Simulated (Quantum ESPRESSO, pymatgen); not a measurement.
# Which functional reproduces the cell of SiO2 (Stishovite)?

A determination of SiO2 (Stishovite) (doi:10.1007/BF00308155, 1986; from the Crystallography Open Database) has the symmetry P4_2/mnm by its coordinates and, in the standard setting, a = 4.1811 Å, c = 2.6665 Å, at 300.15 K. Of 5 other database entries left by a screen for date, conditions and known doubts (one for each paper, copies merged, outliers from papers on other subjects dropped), 5 agree within 0.3 % on the edges; their volumes differ by -0.2 to 0.0 %. The database also has entries of this formula in P3_221, C2/c and P4_12_12, which weren't examined. The calculations give a static lattice, without the thermal and zero-point expansion that the measured cell holds, so a cell somewhat smaller than measured can be the better one. How near does each level of theory come, and at what cost?

Program: Quantum ESPRESSO 7.5. Level of theory: plane-wave DFT, scalar-relativistic, without spin-orbit coupling; levels PBE, PBEsol, LDA, vdW-DF-cx, rVV10 and PBE-D3(BJ), program as each step says. Results are calculated unless marked as measured.

## Step 1: The structure

The structure is tetragonal, space group P4_2/mnm (No. 136). Conventional cell: a = 4.181 Å, b = 4.181 Å, c = 2.667 Å, α = 90.00°, β = 90.00°, γ = 90.00°. Nearest to Si lie 6 O at 1.76 to 1.81 Å. O has 3 Si at 1.76 to 1.81 Å nearest. Farther neighbours and most contacts between anions are not listed.

## Step 2: PBE, the base run (Quantum ESPRESSO, GBRV 1.5 ultrasoft)

The work starts with PBE at the base settings of this series. The cutoff is 544 eV.

pw.in reads:

```
&control
  calculation = 'vc-relax'
  pseudo_dir = './'
  outdir = './tmp'
  disk_io = 'none'
  tstress = .true.
  tprnfor = .true.
  forc_conv_thr = 3.89e-04
  etot_conv_thr = 1.0e-4
  nstep = 60
/
&system
  ibrav = 0
  nat = 6
  ntyp = 2
  ecutwfc = 40
  ecutrho = 240
  occupations = 'smearing'
  smearing = 'fd'
  degauss = 0.00367
/
&electrons
  conv_thr = 3.0e-08
  mixing_beta = 0.4
  electron_maxstep = 120
/
&ions
/
&cell
  press_conv_thr = 0.15
/
ATOMIC_SPECIES
  Si 28.085 si_pbe_v1.uspp.F.UPF
  O 15.999 o_pbe_v1.2.uspp.F.UPF
CELL_PARAMETERS angstrom
  4.18110000 0.00000000 0.00000000
  0.00000000 4.18110000 0.00000000
  0.00000000 0.00000000 2.66650000
ATOMIC_POSITIONS crystal
  Si 0.00000000 0.00000000 0.00000000
  Si 0.50000000 0.50000000 0.50000000
  O 0.30580000 0.30580000 0.00000000
  O 0.19420000 0.80580000 0.50000000
  O 0.69420000 0.69420000 0.00000000
  O 0.80580000 0.19420000 0.50000000
K_POINTS automatic
  7 7 10 0 0 0
```

Started as:

```console
$ OMP_NUM_THREADS=1 mpirun -n 4 pw.x -nk 4 -in pw.in > pw.x.log
```

The log of the run:

```text
Program PWSCF v.7.5 starts

     This program is part of the open-source Quantum ESPRESSO suite
     for quantum simulation of materials; please cite
         "P. Giannozzi et al., J. Phys.:Condens. Matter 21 395502 (2009);
         "P. Giannozzi et al., J. Phys.:Condens. Matter 29 465901 (2017);
         "P. Giannozzi et al., J. Chem. Phys. 152 154105 (2020);
          URL
     in publications or presentations arising from this work. More details at

     Parallel version (MPI & OpenMP), running on       4 processor cores
     Number of MPI processes:                 4
     Threads/MPI process:                     1

     MPI processes distributed on     1 nodes
     73291 MiB available memory on the printing compute node when the environment starts

     Current dimensions of program PWSCF are:
     Max number of different atomic species (ntypx) = 10
     Max number of k-points (npk) =  40000
     Max angular momentum in pseudopotentials (lmaxx) =  4
     Message from routine setup:
     using ibrav=0 with symmetry is DISCOURAGED, use correct ibrav instead

     K-points division:     npool     =       4
     Subspace diagonalization in iterative solution of the eigenvalue problem:
     a serial algorithm will be used

     G-vector sticks info
     --------------------
     sticks:   dense  smooth     PW     G-vecs:    dense   smooth      PW
     Sum        1201     793    241                19825    10741    1899

     Using Slab Decomposition

     bravais-lattice index     =            0
     lattice parameter (alat)  =       7.9011  a.u.
     unit-cell volume          =     314.5714 (a.u.)^3
     number of atoms/cell      =            6
     number of atomic types    =            2
     number of electrons       =        32.00
     number of Kohn-Sham states=           20
     kinetic-energy cutoff     =      40.0000  Ry
     charge density cutoff     =     240.0000  Ry
     scf convergence threshold =      3.0E-08
     mixing beta               =       0.4000
     number of iterations used =            8  plain     mixing
     energy convergence thresh.=      1.0E-04
     force convergence thresh. =      3.9E-04
     press convergence thresh. =      1.5E-01
     Exchange-correlation= SLA  PW   PBE  PBE
                           (   1   4   3   4   0   0   0)
     nstep                     =           60

     celldm(1)=   7.901134  celldm(2)=   0.000000  celldm(3)=   0.000000
     celldm(4)=   0.000000  celldm(5)=   0.000000  celldm(6)=   0.000000

     crystal axes: (cart. coord. in units of alat)
               a(1) = (   1.000000   0.000000   0.000000 )
               a(2) = (   0.000000   1.000000   0.000000 )
               a(3) = (   0.000000   0.000000   0.637751 )

     reciprocal axes: (cart. coord. in units 2 pi/alat)
               b(1) = (  1.000000  0.000000  0.000000 )
               b(2) = (  0.000000  1.000000  0.000000 )
               b(3) = (  0.000000  0.000000  1.568011 )

     PseudoPot. # 1 for Si read from file:
     ./si_pbe_v1.uspp.F.UPF
     Pseudo is Ultrasoft + core correction, Zval =  4.0
     Generated by new atomic code, or converted to UPF format
     Using radial grid of  899 points,  6 beta functions with:
                l(1) =   0
                l(2) =   0
                l(3) =   1
                l(4) =   1
                l(5) =   2
                l(6) =   2
     Q(r) pseudized with  8 coefficients,  rinner =    0.900   0.900   0.900
                                                       0.900   0.900

     PseudoPot. # 2 for O  read from file:
     ./o_pbe_v1.2.uspp.F.UPF
     Pseudo is Ultrasoft + core correction, Zval =  6.0
     Generated by new atomic code, or converted to UPF format
     Using radial grid of  737 points,  5 beta functions with:
                l(1) =   0
                l(2) =   0
                l(3) =   1
                l(4) =   1
[...]
Q(r) pseudized with  8 coefficients,  rinner =    0.900   0.900   0.900
                                                       0.900   0.900

     atomic species   valence    mass     pseudopotential
     Si                4.00    28.08500     Si( 1.00)
     O                 6.00    15.99900     O ( 1.00)

     16 Sym. Ops., with inversion, found ( 8 have fractional translation)

   Cartesian axes

     site n.     atom                  positions (alat units)
         1        Si     tau(   1) = (   0.0000000   0.0000000   0.0000000  )
         2        Si     tau(   2) = (   0.5000000   0.5000000   0.3188754  )
         3        O      tau(   3) = (   0.3058000   0.3058000   0.0000000  )
         4        O      tau(   4) = (   0.1942000   0.8058000   0.3188754  )
         5        O      tau(   5) = (   0.6942000   0.6942000   0.0000000  )
         6        O      tau(   6) = (   0.8058000   0.1942000   0.3188754  )

     number of k points=    60  Fermi-Dirac smearing, width (Ry)=  0.0037
     [... k-point list left out ...]

     Dense  grid:    19825 G-vectors     FFT dimensions: (  40,  40,  30)

     Smooth grid:    10741 G-vectors     FFT dimensions: (  32,  32,  24)

     Estimated max dynamical RAM per process >      40.73 MB

     Estimated total dynamical RAM >     148.41 MB

     Check: negative core charge=   -0.000002

[...]
crystal axes: (cart. coord. in units of alat)
               a(1) = (   1.013457   0.000000   0.000000 )
               a(2) = (   0.000000   1.013457   0.000000 )
               a(3) = (   0.000000   0.000000   0.643574 )

     reciprocal axes: (cart. coord. in units 2 pi/alat)
               b(1) = (  0.986721  0.000000  0.000000 )
               b(2) = (  0.000000  0.986721  0.000000 )
               b(3) = (  0.000000  0.000000  1.553824 )

     PseudoPot. # 1 for Si read from file:
     ./si_pbe_v1.uspp.F.UPF
     Pseudo is Ultrasoft + core correction, Zval =  4.0
     Generated by new atomic code, or converted to UPF format
     Using radial grid of  899 points,  6 beta functions with:
[...]
Q(r) pseudized with  8 coefficients,  rinner =    0.900   0.900   0.900
                                                       0.900   0.900

     PseudoPot. # 2 for O  read from file:
     ./o_pbe_v1.2.uspp.F.UPF
     Pseudo is Ultrasoft + core correction, Zval =  6.0
     Generated by new atomic code, or converted to UPF format
     Using radial grid of  737 points,  5 beta functions with:
                l(1) =   0
                l(2) =   0
                l(3) =   1
                l(4) =   1
                l(5) =   2
     Q(r) pseudized with  8 coefficients,  rinner =    0.900   0.900   0.900
                                                       0.900   0.900

     atomic species   valence    mass     pseudopotential
     Si                4.00    28.08500     Si( 1.00)
     O                 6.00    15.99900     O ( 1.00)

     16 Sym. Ops., with inversion, found ( 8 have fractional translation)

   Cartesian axes

     site n.     atom                  positions (alat units)
         1        Si     tau(   1) = (   0.0000000   0.0000000  -0.0000000  )
         2        Si     tau(   2) = (   0.5067286   0.5067286   0.3217869  )
         3        O      tau(   3) = (   0.3110924   0.3110924  -0.0000000  )
         4        O      tau(   4) = (   0.1956363   0.8178210   0.3217869  )
         5        O      tau(   5) = (   0.7023649   0.7023649   0.0000000  )
         6        O      tau(   6) = (   0.8178210   0.1956363   0.3217869  )

     number of k points=    60  Fermi-Dirac smearing, width (Ry)=  0.0037
     [... k-point list left out ...]

     Dense  grid:    20489 G-vectors     FFT dimensions: (  40,  40,  30)

     Smooth grid:    11129 G-vectors     FFT dimensions: (  36,  36,  24)

     Estimated max dynamical RAM per process >      42.15 MB

     Estimated total dynamical RAM >     153.58 MB

     Check: negative core charge=   -0.000002

     Initial potential from superposition of free atoms

     starting charge      31.9987, renormalised to      32.0000
     Starting wfcs are   24 randomized atomic wfcs

[...]
per-process dynamical memory:    43.0 Mb

     Self-consistent Calculation

[...]
c_bands:  1 eigenvalues not converged
[...]
total energy              =    -148.95485280 Ry
[...]
iteration #  6     ecut=    40.00 Ry     beta= 0.40
     Davidson diagonalization with overlap
     ethr =  6.35E-08,  avg # of iterations =  3.4

     total cpu time spent up to now is       42.0 secs

     total energy              =    -148.95484162 Ry
     estimated scf accuracy    <       0.00004170 Ry

     iteration #  7     ecut=    40.00 Ry     beta= 0.40
     Davidson diagonalization with overlap
     ethr =  6.35E-08,  avg # of iterations =  2.0

     total cpu time spent up to now is       42.8 secs

     total energy              =    -148.95485248 Ry
     estimated scf accuracy    <       0.00000135 Ry

     iteration #  8     ecut=    40.00 Ry     beta= 0.40
     Davidson diagonalization with overlap
     ethr =  4.23E-09,  avg # of iterations =  2.0

     total cpu time spent up to now is       43.6 secs

     total energy              =    -148.95485268 Ry
     estimated scf accuracy    <       0.00000007 Ry

     iteration #  9     ecut=    40.00 Ry     beta= 0.40
     Davidson diagonalization with overlap
     ethr =  2.19E-10,  avg # of iterations =  3.6

     total cpu time spent up to now is       44.5 secs

     total energy              =    -148.95485273 Ry
     estimated scf accuracy    <       0.00000001 Ry

     iteration # 10     ecut=    40.00 Ry     beta= 0.40
     Davidson diagonalization with overlap
     ethr =  4.40E-11,  avg # of iterations =  2.0

     total cpu time spent up to now is       45.3 secs

     End of self-consistent calculation
     [... eigenvalues left out ...]
     the Fermi energy is    13.9350 ev

!    total energy              =    -148.95485275 Ry
     estimated scf accuracy    <          1.3E-10 Ry
     smearing contrib. (-TS)   =      -0.00000000 Ry
     internal energy E=F+TS    =    -148.95485275 Ry

     The total energy is F=E-TS. E is the sum of the following terms:
     one-electron contribution =     -16.63458831 Ry
     hartree contribution      =      32.65739078 Ry
     xc contribution           =     -38.79461311 Ry
     ewald contribution        =    -126.18304211 Ry

     convergence has been achieved in  10 iterations

     Forces acting on atoms (cartesian axes, Ry/au):

[...]
atom    2 type  1   force =     0.00000000    0.00000000    0.00000000
     atom    3 type  2   force =     0.00002257    0.00002257   -0.00000000
     atom    4 type  2   force =    -0.00002257    0.00002257   -0.00000000
     atom    5 type  2   force =    -0.00002257   -0.00002257   -0.00000000
     atom    6 type  2   force =     0.00002257   -0.00002257    0.00000000

     Total force =     0.000064     Total SCF correction =     0.000002

     Computing stress (Cartesian axis) and pressure

          total   stress  (Ry/bohr**3)                   (kbar)     P=        0.93
   0.00000693   0.00000000   0.00000000            1.02        0.00        0.00
   0.00000000   0.00000693   0.00000000            0.00        1.02        0.00
   0.00000000   0.00000000   0.00000501            0.00        0.00        0.74

     Message from routine punch:
     Nothing written, as per user request (disk_io='none')

     [... timings left out ...]
=------------------------------------------------------------------------------=
   JOB DONE.
=------------------------------------------------------------------------------=
```

It took 46 s on 4 MPI ranks of Arm Neoverse V1, shared host; peak memory 0.31 GiB; 3.1 min of CPU time.

Step by step:

| step | energy less that of the first step (eV) | largest force (eV/Å) | volume (Å³) |
| --- | --- | --- | --- |
| 1 | 0.0000 | 0.0539 | 46.61 |
| 2 | -0.0285 | 0.3033 | 49.21 |
| 3 | -0.0527 | 0.0918 | 48.27 |
| 4 | -0.0535 | 0.0389 | 48.24 |
| 5 | -0.0538 | 0.0019 | 48.29 |
| 6 | -0.0538 | 0.0008 | 48.31 |
| 7 | -0.0538 | 0.0002 | 48.31 |
| 8 | -0.0554 | 0.0008 | 48.31 |

```
conventional cell, symmetrised  before  after  change
                         a (Å)   4.181  4.237  +1.3 %
                         b (Å)   4.181  4.237  +1.3 %
                         c (Å)   2.667  2.691  +0.9 %
              volume (Å³/atom)    7.77   8.05  +3.6 %
```

The relaxed structure:

```
Si O
1.0
     4.23737    0.00000    0.00000
     0.00000    4.23737    0.00000
     0.00000    0.00000    2.69085
Si O
2 4
Direct
  0.00000 0.00000 0.00000
  0.50000 0.50000 0.50000
  0.30696 0.30696 0.00000
  0.19304 0.80696 0.50000
  0.69304 0.69304 0.00000
  0.80696 0.19304 0.50000
```

Quantum ESPRESSO ends a cell relaxation with one calculation on a basis chosen anew, whose energy isn't comparable with those of the walk. The program keeps the symmetry of the start, so no distortion to lower symmetry was tested.

Conventional cell: a = 4.2374 Å (+1.35 %), c = 2.6909 Å (+0.91 %); volume 8.052 Å³ an atom.

PBE: volume error +3.6 %.

## Step 3: PBEsol

PBEsol weakens the gradient correction of PBE to suit densely packed solids, so it should fall between LDA and PBE.

pw.in: that of step 2 with these lines changed.

```diff
@@ -32,4 +32,4 @@
 ATOMIC_SPECIES
-  Si 28.085 si_pbe_v1.uspp.F.UPF
-  O 15.999 o_pbe_v1.2.uspp.F.UPF
+  Si 28.085 si_pbesol_v1.uspp.F.UPF
+  O 15.999 o_pbesol_v1.2.uspp.F.UPF
 CELL_PARAMETERS angstrom
```

The log of the run:

```text
[banner, memory and clock lines left out]
Program PWSCF v.7.5 starts

          URL

     Message from routine setup:
     using ibrav=0 with symmetry is DISCOURAGED, use correct ibrav instead

     G-vector sticks info

     bravais-lattice index     =            0
     lattice parameter (alat)  =       7.9011  a.u.
     unit-cell volume          =     314.5714 (a.u.)^3
     number of atoms/cell      =            6
[...]
SCF correction compared to forces is large: reduce conv_thr to get better values

     Computing stress (Cartesian axis) and pressure

          total   stress  (Ry/bohr**3)                   (kbar)     P=        0.27
[...]
0.00000000   0.00000185   0.00000000            0.00        0.27        0.00
   0.00000000   0.00000000   0.00000174            0.00        0.00        0.26

     Message from routine punch:
     Nothing written, as per user request (disk_io='none')

     [... timings left out ...]
[key lines of the parts left out:]
!    total energy              =    -148.67169845 Ry
the Fermi energy is    14.2580 ev
convergence has been achieved in  10 iterations
```

Run time: 36 s. Hardware: 4 MPI ranks; peak memory 0.31 GiB; 2.4 min of CPU time.

Conventional cell: a = 4.1963 Å (+0.36 %), c = 2.6793 Å (+0.48 %); volume 7.863 Å³ an atom.

PBEsol: volume error +1.2 %, against +3.6 % for PBE; the edges move by 0.97 % at most.

## Step 4: LDA

LDA binds too strongly as a rule, so it should give a small cell.

pw.in: that of step 3 with these lines changed.

```diff
@@ -32,4 +32,4 @@
 ATOMIC_SPECIES
-  Si 28.085 si_pbesol_v1.uspp.F.UPF
-  O 15.999 o_pbesol_v1.2.uspp.F.UPF
+  Si 28.085 si_lda_v1.uspp.F.UPF
+  O 15.999 o_lda_v1.2.uspp.F.UPF
 CELL_PARAMETERS angstrom
```

The log of the run:

```text
[banner, memory and clock lines left out]
Program PWSCF v.7.5 starts

          URL

     Message from routine setup:
     using ibrav=0 with symmetry is DISCOURAGED, use correct ibrav instead

     G-vector sticks info

     bravais-lattice index     =            0
     lattice parameter (alat)  =       7.9011  a.u.
     unit-cell volume          =     314.5714 (a.u.)^3
     number of atoms/cell      =            6
[...]
Total force =     0.000006     Total SCF correction =     0.000000

     Computing stress (Cartesian axis) and pressure

          total   stress  (Ry/bohr**3)                   (kbar)     P=       -0.22
[...]
0.00000000  -0.00000149   0.00000000            0.00       -0.22        0.00
   0.00000000   0.00000000  -0.00000144            0.00        0.00       -0.21

     Message from routine punch:
     Nothing written, as per user request (disk_io='none')

     [... timings left out ...]
[key lines of the parts left out:]
!    total energy              =    -149.08655984 Ry
the Fermi energy is    14.5835 ev
convergence has been achieved in  11 iterations
```

It took 36 s on 4 MPI ranks; peak memory 0.31 GiB; 2.4 min of CPU time.

Conventional cell: a = 4.1585 Å (-0.54 %), c = 2.6631 Å (-0.13 %); volume 7.676 Å³ an atom.

LDA: volume error -1.2 %, against +3.6 % for PBE; the edges move by 1.86 % at most.

## Step 5: vdW-DF-cx

vdW-DF-cx is a nonlocal functional that holds dispersion in the density itself; it runs on the PBE potentials.

pw.in: that of step 4 with these lines changed.

```diff
@@ -20,2 +20,3 @@
   degauss = 0.00367
+  input_dft = 'vdw-df-cx'
 /
@@ -32,4 +33,4 @@
 ATOMIC_SPECIES
-  Si 28.085 si_lda_v1.uspp.F.UPF
-  O 15.999 o_lda_v1.2.uspp.F.UPF
+  Si 28.085 si_pbe_v1.uspp.F.UPF
+  O 15.999 o_pbe_v1.2.uspp.F.UPF
 CELL_PARAMETERS angstrom
```

The log of the run:

```text
[banner, memory and clock lines left out]
Program PWSCF v.7.5 starts

          URL

     IMPORTANT: XC functional enforced from input :
     Exchange-correlation= VDW-DF-CX
                           (   1   4  27   0   1   0   0)
     Any further DFT definition will be discarded
     Please, verify this is what you really want

     Message from routine setup:
     using ibrav=0 with symmetry is DISCOURAGED, use correct ibrav instead

[...]
0.00000000   0.00000000   0.00000398            0.00        0.00        0.59

     Message from routine punch:
     Nothing written, as per user request (disk_io='none')

     [... timings left out ...]
Note: The following floating-point exceptions are signalling: IEEE_UNDERFLOW_FLAG
Note: The following floating-point exceptions are signalling: IEEE_UNDERFLOW_FLAG
Note: The following floating-point exceptions are signalling: IEEE_UNDERFLOW_FLAG
Note: The following floating-point exceptions are signalling: IEEE_UNDERFLOW_FLAG
[key lines of the parts left out:]
!    total energy              =    -148.93208953 Ry
the Fermi energy is    14.2605 ev
convergence has been achieved in  11 iterations
```

Elapsed: 61 s, on 4 MPI ranks; peak memory 0.4 GiB; 4 min of CPU time.

Conventional cell: a = 4.2021 Å (+0.50 %), c = 2.6888 Å (+0.84 %); volume 7.913 Å³ an atom.

vdW-DF-cx: volume error +1.9 %, against +3.6 % for PBE; the edges move by 0.83 % at most.

(Part 1 of 2 ends here.)

[Logs are printed without paths, hosts, clocks, repeated set-up lines and the standing remarks that a program may print on its own settings, such as how far it seeks lower states.]

[Hosts, paths, dates, database ids (printed as entryN), source tags and the programs' standing remarks are cut or masked in the printed files.]

[Quantum ESPRESSO's closing line is left out.]
